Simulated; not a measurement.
# SiO2 (P3_121): Ru_Si, q = +1, part 2 of 2

Wanted: the geometry of Ru_Si at charge +1 in SiO2 (P3_121), and the states that it brings. We take a cell of 72 host atoms with 1 Si taken out and 1 Ru put in.

Plane-wave PAW DFT, r2SCAN; relaxation and single points of a defect supercell at fixed charge in a uniform background.

So far: The structure; Relaxing the atoms, r2SCAN.

### Step 3. Single point on the relaxed structure

Level of this step: plane-wave PAW DFT, r2SCAN; single point of a charged defect supercell on the structure relaxed with r2SCAN; PAW set soft_1.

Defect states can disperse in a cell of this size, so the energy is taken again at a 2×2×2 shifted mesh, on the relaxed structure. This run also reports how far each state near the gap is spread, and the spin density at the nuclei.

The sampling is now a 2×2×2 shifted mesh.

Input file qp1_M3.point/input.yaml:

```yaml
crystal:
  checkpoint: "../qp1_M3.relax.run"
  host: checkpoint
total_charge: 1
basis:
  ecutwfc: 500
  xc_grid: 2
hamiltonian:
  xc: r2scan
  pseudopotentials: { kind: paw, paw: { folder: soft_1 } }
kpoints:
  mp_grid: { grid: [2, 2, 2], shift: [0.5, 0.5, 0.5] }
magnetization:
  spin_polarized: true
  initial_magnetization: 3
  spin_locking: { lock_magnetization: hard }
scf:
  occupations: { method: fermi_dirac, width: 0.01 }
  max_iter: 80
output:
  forces: true
  eigenvalues: true
  charged_corrections:
    epsilon: [2.49, 2.49, 2.52]
    static_epsilon: [4.64, 4.64, 4.86]
    defect_position: [0.265514, 0.265514, 0.5]
  eigenstates: { localisation: true }
  populations: true
  efg: {}
  band_densities: [{ bands: [v1, v1] }, { bands: [c1, c1] }]
  write_density: true
  write_potential: true
  volumetric_format: npy
checkpoint:
  read: "../qp1_M3.relax.run"
  write: "../qp1_M3.point.run"
  compress: false
  write_wavefunctions: false
  write_every: 100000
```

On the command line:

```console
$ dft run input.yaml --threads 4 --pin off --max-ram 15073MiB --backend cpu --events-out ev --progress --plain --runs-dir out
```

Numbers of over 12 decimals in the logs are rounded to 6 here.

The log of the run:

```text
[...]
crystal.checkpoint: the structure is that of <dir>, a `relax` run, at its step 10: its result, under r2scan at a charge of 1 e; 72 atoms read, 1 with a starting moment; crystal.structure_sha256 for this input is
Ru: output.efg is read without spin–orbit coupling, which moves field gradients at and beside such atoms by some per cent and up to a factor of two; PAW files take it under magnetization.noncollinear and magnetization.spin_orbit
[...]
Crystal: 72 atoms, lattice volume = 908.797 Å³
Basis set: ecut = 500 eV, 23025 PW (Γ), exchange–correlation on 144×144×160 points (8 copies of the dense FFT grid, shifted against one another)
Bands: 271, of which v1, the nominal top of the filled ones, is band 198 counted from 1 (197 counted from 0)
Symmetry: 1 space group operations
[...]
k-points: 4 of 8 (time reversal used)
[...]
Stability of the state it starts from, as read at its close in the collinear treatment: not read, because the mixer in use, unlike msr1, does not test its closes by its own steps (another_mixer); its run was given moments
Starting moments: Σ|m| = 3 μB on 1 of 72 sites; this step starts from the density that it was given
[...]
SCF iter   5: F=-47969.299127 eV  HF=-47969.299127 eV  |F-HF|=3.56e-9  |Δ(HF+E_count)|=   2.91e-8  Δρ=1.54e-6 (↑1.50e-6 ↓1.54e-6)  dr2=7.88e-8  dr2_τ=1.16e-9  dr2_m=5.69e-10  M=3.000 μB ∫|m|=3.124 μB  ethr=2.53e-11  ⟨swp⟩=12.5  Hψ=14587  notcnv=0
SCF 1 converged in 5 iterations: F = -47969.299127 eV  dr2 = 7.88e-8
[...]
this state was not tested for a lower state beside it, because the mixer in use, unlike msr1, does not test its closes by its own steps (another_mixer; see scf.mixing.algorithm and scf.lower_state_search)
SCF converged after 5 iterations
Magnetization: 3.0000 μB (199.0000 up, 196.0000 down)
Absolute magnetization: 3.1256 μB (∫|ρ↑−ρ↓|, with the PAW one-centre terms)
[...]
Per-site moments (μB) at R_I (Å): [(6.845788829124953e-6, 0.666676), (0.0023683, 0.659495), (4.728973275340475e-5, 0.663114), [... 69 left out ...]
Free energy (F): -47969.299127 eV
[...]
Internal energy: -47969.299127 eV  (E = F + TS)
E sigma→0 (E₀):  -47969.299127 eV
Fermi energy:    3.925072 (↑ 4.033893, ↓ 3.359827) eV
[...]
--- Forces (eV/Å), atoms counted from 1 ---
  atom   1  Si    -0.00160527    -0.00319212    -0.00203393
  atom   2  Si    -0.00390289     0.00457407    -0.00556237
  [... 1 atom left out ...]
  atom   4  O     -0.00250708    -0.00459169     0.00271465
  [... 4 atoms left out ...]
  atom   9  O     -0.00260685    -0.00478868     0.00233774
  atom  10  Ru     0.00277504     0.01441091     0.00134657
  [... 1 atom left out ...]
  atom  12  Si     0.00359628    -0.00008942     0.00809723
  [... 1 atom left out ...]
  atom  14  O     -0.00072788    -0.00560508    -0.00299674
  [... 1 atom left out ...]
  atom  16  O     -0.00002503    -0.00527218    -0.00615143
  [... 13 atoms left out ...]
  atom  30  Si    -0.00098930    -0.00718683     0.00271166
  [... 1 atom left out ...]
  atom  32  O      0.00298694    -0.00159264    -0.00647682
  [... 12 atoms left out ...]
  atom  45  O     -0.00375499     0.00027949     0.00352777
  [... 27 atoms left out ...]
  max |Σ_I F_I| component: 1.23e-3 eV/Å
--- PAW observables at the nuclei: V_zz in 10²¹ V/m², potentials from the cell's mean, atoms counted from 1 ---
  [... 2 lines on atoms farther from the defect left out ...]
  atom   2  Si V_zz =    +2.792219   η = 0.1883   by run symmetry: allowed
            electrostatic potential = -1353.967678 V   contact ρ = 12845.554572 e/Å³   contact ρ_s (e/Å³): all electrons +0.145902, valence +0.144726
  [... 2 lines on atoms farther from the defect left out ...]
  atom   4  O  V_zz =   +11.201501   η = 0.1502   by run symmetry: allowed
[...]
atom   9  O  V_zz =    +6.799132   η = 0.1543   by run symmetry: allowed
[...]
atom  10  Ru V_zz =   -23.676984   η = 0.4316   by run symmetry: allowed
[...]
atom  12  Si V_zz =    +2.796868   η = 0.1891   by run symmetry: allowed
[...]
atom  14  O  V_zz =    +6.822876   η = 0.1556   by run symmetry: allowed
[...]
atom  16  O  V_zz =   +11.184265   η = 0.1513   by run symmetry: allowed
[...]
atom  30  Si V_zz =    +2.641672   η = 0.5463   by run symmetry: allowed
[...]
atom  32  O  V_zz =    +8.995036   η = 0.2430   by run symmetry: allowed
[...]
atom  45  O  V_zz =    +8.992310   η = 0.2429   by run symmetry: allowed
[...]
F Makov-Payne    = n/a  (the rows are of the electrons' constant alone; dft place-levels tells what screens the charge)
[...]
--- Band table (eV; the first three rows and the last of 8) ---
[...]
[... further k-points left out ...]
--- Löwdin populations: 72 sites ---
  site symbol       q [e]    m [muB]
     0     Si      2.1926     0.0001
     1     Si      2.2111     0.0040
  [... 1 atom left out ...]
     3      O      6.6084     0.2126
  [... 4 atoms left out ...]
     8      O      6.6762     0.2847
     9     Ru     14.1874     1.8684
  [... 1 atom left out ...]
    11     Si      2.2112     0.0039
  [... 1 atom left out ...]
    13      O      6.6762     0.2856
  [... 1 atom left out ...]
    15      O      6.6083     0.2127
  [... 13 atoms left out ...]
    29     Si      2.2038     0.0044
  [... 1 atom left out ...]
    31      O      6.7836     0.0027
  [... 12 atoms left out ...]
    44      O      6.7836     0.0027
  [... 27 atoms left out ...]
  spilling = 0.013091 (of n_electrons = 395.000000)
--- Band densities, each state counted as filled ---
  window                                       electrons  max residual (eV)  cut levels
  bands: [v1, v1]                    1.000000 + 1.000000             4.4e-4           0
  bands: [c1, c1]                    1.000000 + 1.000000             3.1e-4           0
```

Run time: 4 min. Hardware: 4 threads of Arm Neoverse V1, shared host; peak memory 6.3 GiB.

The column dr2 measures how far the density is from self-consistency, as an energy; F and HF (Harris–Foulkes) agree once it is small.

Under r2SCAN at a 2×2×2 shifted mesh the largest force component on this structure is 0.01 eV/Å.

States next to the filling edge at the first k-point, on the run's own zero (eigenstates.tsv). The participation number counts the atoms that a state is spread over, of 72; bands count from 0.

```csv
spin,band,energy (eV),occupation,participation,largest share on,share
down,190,2.089,1.00,33.9,O72,0.06
down,191,2.157,1.00,31.5,O61,0.07
down,192,2.174,1.00,32.2,O41,0.06
down,193,2.202,1.00,26.7,O53,0.08
down,194,2.229,1.00,32.5,O63,0.07
down,195,2.256,1.00,25.8,O67,0.08
down,196,4.448,0.00,2.7,Ru10,0.57
down,197,4.488,0.00,2.8,Ru10,0.57
down,198,5.351,0.00,2.6,Ru10,0.58
down,199,5.556,0.00,2.7,Ru10,0.59
down,200,6.194,0.00,3.0,Ru10,0.54
up,193,2.196,1.00,26.4,O53,0.08
up,194,2.225,1.00,31.2,O63,0.08
up,195,2.248,1.00,24.4,O67,0.09
up,196,2.541,1.00,5.3,Ru10,0.37
up,197,2.701,1.00,5.5,Ru10,0.36
up,198,3.401,1.00,3.5,Ru10,0.49
up,199,4.663,0.00,3.0,Ru10,0.54
up,200,5.370,0.00,3.2,Ru10,0.52
up,201,9.533,0.00,47.4,Ru10,0.06
up,202,10.206,0.00,44.0,Ru10,0.06
up,203,10.391,0.00,54.2,O40,0.03
```

Under r2SCAN at the first k-point of a 2×2×2 shifted mesh, the highest filled state is spin up, spread over 4 of 72 atoms, and the lowest empty one, 1.05 eV above it, is spin down, spread over 3 of 72 atoms.

Valence electrons by atom (Löwdin), nearest atoms first, with the excess over far atoms of the same element, which can also hold differences between inequivalent host sites (the log counts sites from 0):

```csv
atom,distance from the centre (Å),electrons,excess
Ru10,0.16,14.187,-
O4,1.73,6.608,-0.178
O16,1.74,6.608,-0.178
O14,1.91,6.676,-0.110
O9,1.91,6.676,-0.110
Si2,3.10,2.211,0.018
Si12,3.11,2.211,0.018
O45,3.34,6.784,-0.003
```

The largest moments in the atoms' spheres: Ru10 1.37, O14 0.21, O9 0.20, O16 0.16, O4 0.16, O40 0.01 μB.

Isotropic hyperfine couplings from the contact spin densities (Fermi contact term with core polarisation, no dipolar part), the largest:

```csv
atom,isotope,distance from the centre (Å),contact spin density (e/Å³),A (MHz)
Ru10,101Ru,0.16,-5.87,66.8
O14,17O,1.91,1.29,-38.7
O9,17O,1.91,1.29,-38.7
Si38,29Si,3.37,0.349,-15.3
Si30,29Si,3.36,0.349,-15.3
O4,17O,1.73,0.393,-11.8
O16,17O,1.74,0.391,-11.7
Si2,29Si,3.10,0.146,-6.4
Si12,29Si,3.11,0.146,-6.4
O35,17O,4.09,0.0343,-1.0
```

Spin density in the ac plane at fractional y = 0.266, through the centre, with atoms of Si and O and Ru within 0.45 Å of it.

Ten even steps from '0' (-0.06 × 1e-1 e/Å³) to '9' (9.49 × 1e-1 e/Å³), each cell a mean:
```
0000000000000000000000000000
0000000000000000000000000000
0000000000000000000000000000
0000000000000000000000000000
0000000000000000000000000000
0000000000000000000000000000
0000000000000000000000000000
0000000000000000000000000000
0000000000000000000000000000
0000000100000000000000000000
0000013553100000000000000000
0000037998200000000000000000
0000024683002200000000000000
0000000351013200000000000000
0000000000001000000000000000
0000010000000000000000000000
0000000000000000000000000000
0000000000000000000000000000
0000000000000000000000000000
0000000000000000000000000000
0000000000000000000000000000
0000000000000000000000000000
0000000000000000000000000000
0000000000000000000000000000
```
Columns run along a (9.8 Å), rows up along c (10.8 Å). Atoms in or near the plane, at fractional coordinates: Si at (0.27, 0.00), Si at (0.00, 0.33), O at (0.45, 0.44), Ru at (0.28, 0.50), Si at (0.00, 0.84), O at (0.14, 0.89), O at (0.43, 0.94), Si at (0.76, 0.00), Si at (0.52, 0.32), O at (0.94, 0.45), Si at (0.78, 0.50), Si at (0.50, 0.83), O at (0.93, 0.95).

Electrostatic potential energy in the ac plane at fractional y = 0.266, through the centre, with atoms of Si and O and Ru within 0.45 Å of it. With pseudopotentials it is smooth inside the atoms' cores, unlike the true potential.

Ten even steps from '0' (-34 eV) to '9' (10 eV), each cell a mean:
```
9999851212312699998412122004
6787434346300377875454463003
1144116888753212552378898642
3126568999985121266799999841
1137999999985111379999999851
4578999999998644789999999986
8899999999999877899999999998
9999999999999999999999999999
9999999889999999999999999999
9999987557899999999987788999
9999851001689999998741137899
9999730000477899998513405668
8999840000420169998612213102
6888763224610038888653355001
2357436788863244576358888633
1026547999987410157689999851
1027889999997400048999999851
3468999999998743478999999875
7889999999999877889999999998
9999999999999999999999999999
9999999999999999999999999999
9999987778999999999876789999
9999863114799999998621147999
9999841431688999998315316669
```
Columns run along a (9.8 Å; values clipped at the 3rd and 97th percentile), rows up along c (10.8 Å). Atoms in or near the plane, at fractional coordinates: Si at (0.27, 0.00), Si at (0.00, 0.33), O at (0.45, 0.44), Ru at (0.28, 0.50), Si at (0.00, 0.84), O at (0.14, 0.89), O at (0.43, 0.94), Si at (0.76, 0.00), Si at (0.52, 0.32), O at (0.94, 0.45), Si at (0.78, 0.50), Si at (0.50, 0.83), O at (0.93, 0.95).

Valence density in the ac plane at fractional y = 0.266, through the centre, with atoms of Si and O and Ru within 0.45 Å of it. It is the smooth field of the valence electrons, not physical close to the nuclei.

Ten steps, logarithmic in the rise over the least value, from '0' (0.01 × 1e0 e/Å³) to '9' (9.49 × 1e0 e/Å³), each cell a mean:
```
3112443224677531123432257886
4235665334688642346653346886
3346775323466533457653224565
2235654211233322345532011233
3333321000012233332210000122
4321100000012344321000000123
3321000000002344320000000023
2110001111001233210000000011
0000012321000111100011110000
0000123443100000000122221000
0000146886321100001222222221
2101258998545431001222134554
4211258997578852112332246887
5323455665579863234554336887
4334665422356653345654223565
2234565310123432245543111233
2333332100011233333321000122
4432110000001345431100000123
4431000000001345421000000023
3321000110001233310000000012
1100011221000011100112110000
0000012332100000000123221000
0000122332211000001222222221
2001122123444310012221235554
```
Columns run along a (9.8 Å), rows up along c (10.8 Å). Atoms in or near the plane, at fractional coordinates: Si at (0.27, 0.00), Si at (0.00, 0.33), O at (0.45, 0.44), Ru at (0.28, 0.50), Si at (0.00, 0.84), O at (0.14, 0.89), O at (0.43, 0.94), Si at (0.76, 0.00), Si at (0.52, 0.32), O at (0.94, 0.45), Si at (0.78, 0.50), Si at (0.50, 0.83), O at (0.93, 0.95).

### Step 4. Results

```json
{"charge": "+1", "total moment": "3.00 μB, locked in the input", "energy over the lowest state of this charge, uncorrected": "0.22 eV", "energy gained in the first finished relaxation of this state as set up": "9.24 eV, from the randomly displaced start", "largest displacement from the ideal sites": "0.37 Å", "neighbours of Ru10": "O 1.82, O 1.82, O 1.83, O 1.83, Si 3.18, Si 3.18 Å", "move of Ru10 off its site": "0.16 Å", "highest filled state at the first k-point": "spin up, spread over 4 of 72 atoms", "lowest empty state at the first k-point": "1.05 eV above it, spin down, spread over 3 of 72 atoms", "largest moment in an atom's sphere": "1.37 μB on Ru10", "largest contact hyperfine coupling": "67 MHz (101Ru, Ru10)"}
```

At charge +1 the cell relaxes by 9.24 eV from its start (a figure that depends in part on that start) in its first finished relaxation; after the last one (r2SCAN) atoms stand up to 0.37 Å from the ideal sites; at the first k-point the highest filled state is spread over 4 of 72 atoms and the lowest empty one lies 1.05 eV above it. Another run of this charge, with another spin or start, lies 0.22 eV lower under r2SCAN at a 2×2×2 shifted mesh, so this is not the ground state. The energy fell by 9.236 eV from the randomly displaced start; against the sites as typed, O9 ends farthest off, by 0.37 Å, once the mean shift is taken out. What this leaves open: r2SCAN makes the gap too small and tends to spread out bound carriers; spin–orbit coupling, which can matter with heavy atoms, is left out.

[Logs are printed without paths, hosts, clocks, repeated set-up lines and the standing remarks that a program may print on its own settings, such as how far it seeks lower states.]

[Hosts, paths, dates, database ids (printed as entryN), source tags and the programs' standing remarks are cut or masked in the printed files.]

[A defect's name tells the site on which it was built; relaxed atoms can leave that site.]

[For some hosts the program warned that the k-mesh of the response run may be too coarse for force constants and the static dielectric constant; such warnings are not shown here.]
